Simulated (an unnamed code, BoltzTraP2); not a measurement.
## SrC2: deformation potentials from strained cells

Wanted: volume and shear deformation potentials of SrC2, with elastic constants from the same runs.

Program: the unnamed code. Level of theory: DFT PBEsol, scalar-relativistic, plane waves, PAW. Results are calculated unless marked as measured.

## Step 1: The starting structure

It takes space group I4/mmm (No. 139, tetragonal). The conventional cell has a = 4.114 Å, b = 4.114 Å, c = 6.766 Å, α = 90.00°, β = 90.00°, γ = 90.00°. Nearest to Sr lie 10 C at 2.79 to 2.97 Å. Nearest to C lie 1 C at 1.19 Å and 5 Sr at 2.79 to 2.97 Å. Farther neighbours are not listed.

## Step 2: Run at the given cell

The cell keeps its given size, so that the results do not carry the functional's error in volume. The ions relax in it.

Contents of input.yaml:

```yaml
crystal:
  lattice:
    - [-2.05715, 2.05715, 3.383]
    - [2.05715, -2.05715, 3.383]
    - [2.05715, 2.05715, -3.383]
  atoms:
    - { symbol: Sr, position: [0.0, 0.0, 0.0] }
    - { symbol: C, position: [0.412, 0.412, 0.0] }
    - { symbol: C, position: [0.588, 0.588, 0.0] }
kpoints:
  mp_grid: { grid: [10, 10, 10] }
hamiltonian:
  xc: pbesol
scf:
  occupations: { method: gaussian, width: 0.02 }
output:
  forces: true
  stress: true
  eigenvalues: true
  populations: true
relax:
  adjacent_minimum: "off"
  f_tol: 0.001
  max_steps: 60
```

Launch:

```console
$ dft run input.yaml --threads 2 --pin off --max-ram 5120MiB --backend cpu --events-out ev --progress --plain --runs-dir out
```

Numbers of over 12 decimals in the logs are rounded to 6 here.

What it wrote:

```text
[...]
F+E_penalty+E_count = -3985.30119942 eV   max|allowed force component| = 3.072e-5 eV/Å
  atoms:
    - { symbol: Sr, position: [-1.4955986220117487e-19, -1.4955986220115366e-19, 0] }
    - { symbol: C, position: [0.406802, 0.406802, 0] }
    - { symbol: C, position: [0.593198, 0.593198, 0] }
--- Löwdin populations: 3 sites ---
  site symbol       q [e]
     0     Sr      8.3970
     1      C      4.6951
     2      C      4.6951
  spilling = 0.011824 (of n_electrons = 18.000000)
[key lines of the parts left out:]
SCF converged after 6 iterations
Free energy (F): -3985.301199 eV
Fermi energy:    5.392389 eV
P = ⅓ Tr σ = -1.5467 GPa (-15.467 kbar)
```

Elapsed: 9 s, on 2 threads of AMD EPYC 7R43, shared host; peak memory 0.44 GiB.

Relaxation path:

```tsv
step	energy less that of the first step (eV)	largest force component (eV/Å)
1	0.0000	6.6194
2	-0.2145	0.6468
3	-0.2172	0.0771
4	-0.2172	0.0284
5	-0.2172	0.0000
6	-0.2172	0.0000
```

The run keeps the 16 symmetry operations that it works with, so distortions that break them were not tested.

The atoms that moved most (Å):

```tsv
atom	dx	dy	dz	length
C3	0.000	0.000	0.035	0.035
C2	0.000	0.000	-0.035	0.035
```

Final coordinates:

```xyz
3
Lattice="-2.0572 2.0572 3.3830 2.0572 -2.0572 3.3830 2.0572 2.0572 -3.3830" Properties=species:S:1:pos:R:3 pbc="T T T"
Sr    0.0000    0.0000    0.0000
C     0.0000    0.0000    2.7524
C     0.0000    0.0000    4.0136
```

This step gave:

* free energy: -3985.3012 eV
* pressure: -1.547 GPa
* energy per atom: -1328.4337 eV
* volume per atom: 19.09 Å³
* VBM k: 0.4, 0.4, -0.4
* CBM k: 0, 0, -0.5
* gap on the ground-state mesh: 1.548 eV
* direct gap on the ground-state mesh: 2.364 eV

The relaxation ends 72 meV an atom lower, with a largest force component of 3.1e-5 eV/Å.

## Step 3: Effective masses

Central differences along 13 directions give the curvature at each extremum. Two step lengths are used, which the caption names.

Contents of input.yaml:

```yaml
crystal:
  lattice:
    - [-2.05715, 2.05715, 3.383]
    - [2.05715, -2.05715, 3.383]
    - [2.05715, 2.05715, -3.383]
  atoms:
    - { symbol: Sr, position: [0.0, 0.0, 0.0] }
    - { symbol: C, position: [0.4068024985, 0.4068024985, 0.0] }
    - { symbol: C, position: [0.5931975015, 0.5931975015, 0.0] }
kpoints:
  mp_grid: { grid: [10, 10, 10] }
hamiltonian:
  xc: pbesol
scf:
  occupations: { method: gaussian, width: 0.01 }
  n_extra_bands: 9
output:
  eigenvalues: true
  eigenstates:
    kpoints:
      - [0.0, 0.0, -0.5]
      - [-0.002619245, 0.002619245, -0.497380755]
      - [0.002619245, -0.002619245, -0.497380755]
      - [0.004307369, 0.004307369, -0.504307369]
      - [0.0, 0.0, -0.496295829]
      - [-0.003704171, 0.003704171, -0.5]
      - [0.001193684, 0.004897856, -0.501193684]
      - [-0.004897856, -0.001193684, -0.495102144]
      [... 151 more points cut here ...]
checkpoint:
  read: start.run
  write: ck
  compress: false
  write_wavefunctions: false
  write_every: 100000
```

What it wrote:

```text
Warning: checkpoint.read: basis.xc_grid differs: saved 2, current 1 (points along each axis for each point of the dense box; where the key is left out runs that use forces, runs that use the stress, dielectric runs by a finite field, finite-displacement phonons, runs of phonons.displacement_patterns under a GGA or a meta-GGA, phonons by method: dfpt, dielectric runs by the response, runs on support functions, runs on [...]
[...]
--- Band table (eV; the first three rows and the last of 102) ---
  k-point 0: bands = [... 5 lower, 2.2917, 2.4390, 3.7731, 3.7731, 8.0507, 8.0507, 9.1918, 9.8623, ... 5 higher]
  k-point 1: bands = [... 5 lower, 2.2151, 2.3927, 3.6000, 3.7129, 7.7868, 8.4211, 9.5432, 10.2090, ... 5 higher]
  k-point 2: bands = [... 5 lower, 2.0576, 2.2500, 3.4793, 3.5931, 7.2203, 9.4092, 10.4826, 10.7682, ... 5 higher]
  k-point 101: bands = [... 5 lower, 0.9697, 3.3936, 3.3936, 4.5827, 7.9084, 10.4911, 11.5142, 11.5142, ... 5 higher]
[key lines of the parts left out:]
SCF converged after 6 iterations
Free energy (F): -3985.301200 eV
Fermi energy:    5.392399 eV
```

Elapsed: 4 s, on 2 threads; peak memory 0.39 GiB; 7.6 s of CPU time.

Numbers from this step:

| Quantity | Value |
| --- | --- |
| gap | 1.545 eV |
| least direct gap at the extrema | 2.364 eV |

Principal masses from central differences at 0.008 and 0.03 1/Å; none where several bands meet, where no mass tensor could be fitted or where the gap at the point is too small for a parabola. Band extrema:

```tsv
band	point	k1	k2	k3	valleys in the zone	degeneracy	E - E_VBM (eV)	direct gap there (eV)	m1 (m_e)	m2 (m_e)	m3 (m_e)	DOS mass of one valley (m_e)	conductivity mass (m_e)	non-parabolicity (1/eV)
conduction	X	0	0	-0.5	2	1	1.545	2.364	0.349	0.366	1.36	0.558	0.474	-
valence	Γ-M 0.76	0.3812	0.3812	-0.3812	2	1	0	3.415	1.32	3.81	3.81	2.67	2.33	-
valence	P	0.25	0.25	0.25	2	1	-0.1132	3.489	0.554	3.67	3.67	1.96	1.28	-
```

The refined gap is 1.545 eV, 3 meV under the value on the ground-state mesh, which misses an extremum.

## Step 4: Strained cell: uniform, +0.5 %

Uniform scaling of the cell gives the volume potentials and the stiffness against it.

The cell differs from the one that the last finished run ended in (a 4.462 → 4.484 Å, b 4.462 → 4.484 Å, c 4.462 → 4.484 Å).

Contents of input.yaml:

```yaml
crystal:
  lattice:
    - [-2.06743575, 2.06743575, 3.399915]
    - [2.06743575, -2.06743575, 3.399915]
    - [2.06743575, 2.06743575, -3.399915]
  atoms:
    - { symbol: Sr, position: [0.0, 0.0, 0.0] }
    - { symbol: C, position: [0.4068024985, 0.4068024985, 0.0] }
    - { symbol: C, position: [0.5931975015, 0.5931975015, 0.0] }
kpoints:
  mp_grid: { grid: [8, 8, 8] }
hamiltonian:
  xc: pbesol
scf:
  occupations: { method: gaussian, width: 0.01 }
  n_extra_bands: 6
output:
  forces: true
  stress: true
  eigenvalues: true
  eigenstates:
    kpoints:
      - [0.5, 0.5, 0.0]
      - [0.0, 0.0, 0.5]
      - [-0.381235508, -0.381235508, 0.381235508]
  write_potential: true
  volumetric_format: npy
relax:
  adjacent_minimum: "off"
  f_tol: 0.002
  max_steps: 30
```

What it wrote:

```text
[...]
Crystal: 3 atoms, lattice volume = 58.129 Å³
Basis set: ecut = 420 eV, 1159 PW (Γ), exchange–correlation on 60×60×60 points (8 copies of the dense FFT grid, shifted against one another)
Bands: 15, of which v1, the nominal top of the filled ones, is band 9 counted from 1 (8 counted from 0)
Symmetry: 16 space group operations
[...]
k-point 58: bands = [... 5 lower, 0.8488, 3.2714, 3.2714, 4.4575, 7.7899, 10.2707, 11.3629, 11.3629, ... 2 higher]
--- Relaxed structure (4 steps of the walk, 4 accepted, 0 SCFs on fresh bases) ---
  F+E_penalty+E_count = -3985.29092726 eV   max|allowed force component| = 7.200e-4 eV/Å
  atoms:
    - { symbol: Sr, position: [0, 0, 0] }
    - { symbol: C, position: [0.407210, 0.407210, 0] }
    - { symbol: C, position: [0.592790, 0.592790, 0] }
[key lines of the parts left out:]
SCF converged after 6 iterations
Free energy (F): -3985.290927 eV
Fermi energy:    5.285266 eV
P = ⅓ Tr σ = -2.2458 GPa (-22.458 kbar)
```

Wall time 5.2 s (2 threads); peak memory 0.4 GiB.

Relaxation path:

```tsv
step	energy less that of the first step (eV)	largest force component (eV/Å)
1	0.0000	0.4126
2	-0.0011	0.0653
3	-0.0011	0.0007
4	-0.0011	0.0007
```

The run keeps the 16 symmetry operations that it works with, so distortions that break them were not tested.

From the run's Fermi level; bands 1 to 9 are filled. Levels at the listed points:

```tsv
k1	k2	k3	band 7 (eV)	band 8 (eV)	band 9 (eV)	band 10 (eV)	band 11 (eV)	band 12 (eV)
0.5	0.5	0	-2.687	-1.959	-1.595	0.7968	5.264	6.478
0	0	0.5	-2.687	-1.959	-1.595	0.7968	5.264	6.478
-0.3812	-0.3812	0.3812	-1.984	-1.984	-0.796	2.631	4.974	5.48
```

The pressure is -2.25 GPa.

The energy fell by 0.001 eV; the atoms end within 0.005 Å of the sites as typed.

## Step 5: Strained cell: uniform, -0.5 %

The same strain reversed: the difference of the two runs gives the linear term.

The cell differs from the one that the last finished run ended in (a 4.484 → 4.440 Å, b 4.484 → 4.440 Å, c 4.484 → 4.440 Å).

input.yaml, as its differences from that of step 4:

```diff
@@ -2,5 +2,5 @@
   lattice:
-    - [-2.06743575, 2.06743575, 3.399915]
-    - [2.06743575, -2.06743575, 3.399915]
-    - [2.06743575, 2.06743575, -3.399915]
+    - [-2.04686425, 2.04686425, 3.366085]
+    - [2.04686425, -2.04686425, 3.366085]
+    - [2.04686425, 2.04686425, -3.366085]
   atoms:
```

What it wrote:

```text
[...]
Crystal: 3 atoms, lattice volume = 56.411 Å³
Basis set: ecut = 420 eV, 1095 PW (Γ), exchange–correlation on 60×60×60 points (8 copies of the dense FFT grid, shifted against one another)
Bands: 15, of which v1, the nominal top of the filled ones, is band 9 counted from 1 (8 counted from 0)
Symmetry: 16 space group operations
[...]
k-point 58: bands = [... 5 lower, 1.0946, 3.5189, 3.5189, 4.7105, 8.0288, 10.7164, 11.6690, 11.6690, ... 2 higher]
--- Relaxed structure (4 steps of the walk, 4 accepted, 0 SCFs on fresh bases) ---
  F+E_penalty+E_count = -3985.30748043 eV   max|allowed force component| = 6.769e-4 eV/Å
  atoms:
    - { symbol: Sr, position: [0, 0, 0] }
    - { symbol: C, position: [0.406395, 0.406395, 0] }
    - { symbol: C, position: [0.593605, 0.593605, 0] }
[key lines of the parts left out:]
SCF converged after 6 iterations
Free energy (F): -3985.307480 eV
Fermi energy:    5.504582 eV
P = ⅓ Tr σ = -0.7923 GPa (-7.923 kbar)
```

Wall time 4.5 s (2 threads); peak memory 0.4 GiB; 8.4 s of CPU time.

Relaxation path:

```tsv
step	energy less that of the first step (eV)	largest force component (eV/Å)
1	0.0000	0.4282
2	-0.0011	0.0619
3	-0.0012	0.0007
4	-0.0012	0.0007
```

Forces are held to the 16 operations that the run works with; a distortion that breaks them can't arise in this run.

From the run's Fermi level; bands 1 to 9 are filled. Levels at the listed points:

```tsv
k1	k2	k3	band 7 (eV)	band 8 (eV)	band 9 (eV)	band 10 (eV)	band 11 (eV)	band 12 (eV)
0.5	0.5	0	-2.665	-1.917	-1.588	0.7479	5.346	6.665
0	0	0.5	-2.665	-1.917	-1.588	0.7479	5.346	6.665
-0.3812	-0.3812	0.3812	-1.956	-1.956	-0.7482	2.654	5.197	5.56
```

The pressure is -0.79 GPa.

## Step 6: Strained cell: along x, +0.5 %

A stretch along x gives the potentials and stresses for that axis.

The cell differs from the one that the last finished run ended in (a 4.440 → 4.467 Å, b 4.440 → 4.467 Å, c 4.440 → 4.467 Å, α 125.1 → 124.9°).

input.yaml, as its differences from that of step 5:

```diff
@@ -2,5 +2,5 @@
   lattice:
-    - [-2.04686425, 2.04686425, 3.366085]
-    - [2.04686425, -2.04686425, 3.366085]
-    - [2.04686425, 2.04686425, -3.366085]
+    - [-2.06743575, 2.05715, 3.383]
+    - [2.06743575, -2.05715, 3.383]
+    - [2.06743575, 2.05715, -3.383]
   atoms:
```

What it wrote:

```text
[...]
Crystal: 3 atoms, lattice volume = 57.552 Å³
Basis set: ecut = 420 eV, 1159 PW (Γ), exchange–correlation on 60×60×60 points (8 copies of the dense FFT grid, shifted against one another)
Bands: 15, of which v1, the nominal top of the filled ones, is band 9 counted from 1 (8 counted from 0)
Symmetry: 8 space group operations
[...]
k-point 94: bands = [... 5 lower, 0.9344, 3.3410, 3.3604, 4.5325, 7.8683, 10.4149, 11.4666, 11.4864, ... 2 higher]
--- Relaxed structure (2 steps of the walk, 2 accepted, 0 SCFs on fresh bases) ---
  F+E_penalty+E_count = -3985.29761817 eV   max|allowed force component| = 1.225e-3 eV/Å
  atoms:
    - { symbol: Sr, position: [0.0, 0, 0] }
    - { symbol: C, position: [0.406795, 0.406795, 0] }
    - { symbol: C, position: [0.593205, 0.593205, 0] }
[key lines of the parts left out:]
SCF converged after 7 iterations
Free energy (F): -3985.297618 eV
Fermi energy:    5.355120 eV
P = ⅓ Tr σ = -1.7330 GPa (-17.330 kbar)
```

Elapsed: 3.9 s, on 2 threads; peak memory 0.4 GiB; 7.4 s of CPU time.

Hardly anything moved in the relaxation; the energy changed by under 0.2 meV an atom.

From the run's Fermi level; bands 1 to 9 are filled. Levels at the listed points:

```tsv
k1	k2	k3	band 7 (eV)	band 8 (eV)	band 9 (eV)	band 10 (eV)	band 11 (eV)	band 12 (eV)
0.5	0.5	0	-2.679	-1.941	-1.597	0.7822	5.32	6.534
0	0	0.5	-2.679	-1.941	-1.597	0.7822	5.32	6.534
-0.3812	-0.3812	0.3812	-1.984	-1.965	-0.7821	2.641	5.045	5.505
```

## Step 7: Strained cell: along x, -0.5 %

The same strain reversed: the difference of the two runs gives the linear term.

The cell differs from the one that the last finished run ended in (a 4.467 → 4.457 Å, b 4.467 → 4.457 Å, c 4.467 → 4.457 Å, α 124.9 → 125.3°, γ 81.5 → 81.2°).

input.yaml, as its differences from that of step 6:

```diff
@@ -2,5 +2,5 @@
   lattice:
-    - [-2.06743575, 2.05715, 3.383]
-    - [2.06743575, -2.05715, 3.383]
-    - [2.06743575, 2.05715, -3.383]
+    - [-2.04686425, 2.05715, 3.383]
+    - [2.04686425, -2.05715, 3.383]
+    - [2.04686425, 2.05715, -3.383]
   atoms:
```

What it wrote:

```text
[...]
Crystal: 3 atoms, lattice volume = 56.979 Å³
Basis set: ecut = 420 eV, 1135 PW (Γ), exchange–correlation on 60×60×60 points (8 copies of the dense FFT grid, shifted against one another)
Bands: 15, of which v1, the nominal top of the filled ones, is band 9 counted from 1 (8 counted from 0)
Symmetry: 8 space group operations
[...]
k-point 94: bands = [... 5 lower, 1.0053, 3.4275, 3.4471, 4.6333, 7.9484, 10.5689, 11.5417, 11.5627, ... 2 higher]
--- Relaxed structure (2 steps of the walk, 2 accepted, 0 SCFs on fresh bases) ---
  F+E_penalty+E_count = -3985.30402863 eV   max|allowed force component| = 1.542e-3 eV/Å
  atoms:
    - { symbol: Sr, position: [0, 0, 0] }
    - { symbol: C, position: [0.406810, 0.406810, 0] }
    - { symbol: C, position: [0.593190, 0.593190, 0] }
[key lines of the parts left out:]
SCF converged after 7 iterations
Free energy (F): -3985.304029 eV
Fermi energy:    5.432917 eV
P = ⅓ Tr σ = -1.3554 GPa (-13.554 kbar)
```

Wall time 3.9 s (2 threads); peak memory 0.43 GiB; 7.5 s of CPU time.

Hardly anything moved in the relaxation; the energy changed by under 0.2 meV an atom.

From the run's Fermi level; bands 1 to 9 are filled. Levels at the listed points:

```tsv
k1	k2	k3	band 7 (eV)	band 8 (eV)	band 9 (eV)	band 10 (eV)	band 11 (eV)	band 12 (eV)
0.5	0.5	0	-2.673	-1.936	-1.586	0.7631	5.289	6.606
0	0	0.5	-2.673	-1.936	-1.586	0.7631	5.289	6.606
-0.3812	-0.3812	0.3812	-1.975	-1.956	-0.7627	2.643	5.124	5.503
```

(Continued in part 2 of 2.)

[Launcher and loader lines and one remark on files are left out of these logs.]

[Logs are printed without paths, hosts, clocks, repeated set-up lines and the standing remarks that a program may print on its own settings, such as how far it seeks lower states.]

[Hosts, paths, dates, database ids (printed as entryN), source tags and the programs' standing remarks are cut or masked in the printed files.]
